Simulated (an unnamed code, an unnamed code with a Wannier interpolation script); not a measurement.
Planning a run of the unnamed code on GaBO3 (R-3c). The input:

```yaml
crystal:
  lattice:
    - [2.28295, 1.318061797, 4.7254666667]
    - [-2.28295, 1.318061797, 4.7254666667]
    - [0.0, -2.6361235941, 4.7254666667]
  atoms:
    - { symbol: Ga, position: [0.0, 0.0, 0.0] }
    - { symbol: Ga, position: [0.5, 0.5, 0.5] }
    - { symbol: B, position: [0.25, 0.25, 0.25] }
    - { symbol: B, position: [0.75, 0.75, 0.75] }
    - { symbol: O, position: [0.55201, 0.25, 0.94799] }
    - { symbol: O, position: [0.94799, 0.55201, 0.25] }
    - { symbol: O, position: [0.25, 0.94799, 0.55201] }
    - { symbol: O, position: [0.44799, 0.75, 0.05201] }
    - { symbol: O, position: [0.05201, 0.44799, 0.75] }
    - { symbol: O, position: [0.75, 0.05201, 0.44799] }
kpoints:
  mp_grid: { grid: [4, 4, 4] }
hamiltonian:
  xc: lda
scf:
  occupations: { method: fixed }
gw:
  n_empty_bands: 149
  ecut_chi: 84
  qp_bands: [v18, c3]
  screening: { model: godby_needs }
```

```sh
dft run input.yaml --threads 4 --pin off --max-ram 18432MiB --backend cpu --events-out ev --progress --plain --runs-dir out
```

Estimate wall time and host memory on 4 threads of Arm Neoverse V2, shared host.

It took 2.7 min; on shared hardware allow 80 s to 5.3 min. Peak host memory was 0.52 GiB. The sizes that set the cost: 1659 plane waves a state, 13 irreducible k points, 183 bands summed, 139 plane waves in the screening and 7 SCF cycles.

The screening grows as filled bands × empty bands × pairs of k points, times the square of the screening basis for the matrix.

[Paths, hosts, dates, memory and timing lines, banners, echoed tables and standing remarks are left out of the program output.]

[Logs are printed without paths, hosts, clocks, repeated set-up lines and the standing remarks that a program may print on its own settings, such as how far it seeks lower states.]

[Runs of the session that timed out or met a known fault of the program may be left out.]

[Hosts, paths, dates, database ids (printed as entryN), source tags and the programs' standing remarks are cut or masked in the printed files.]
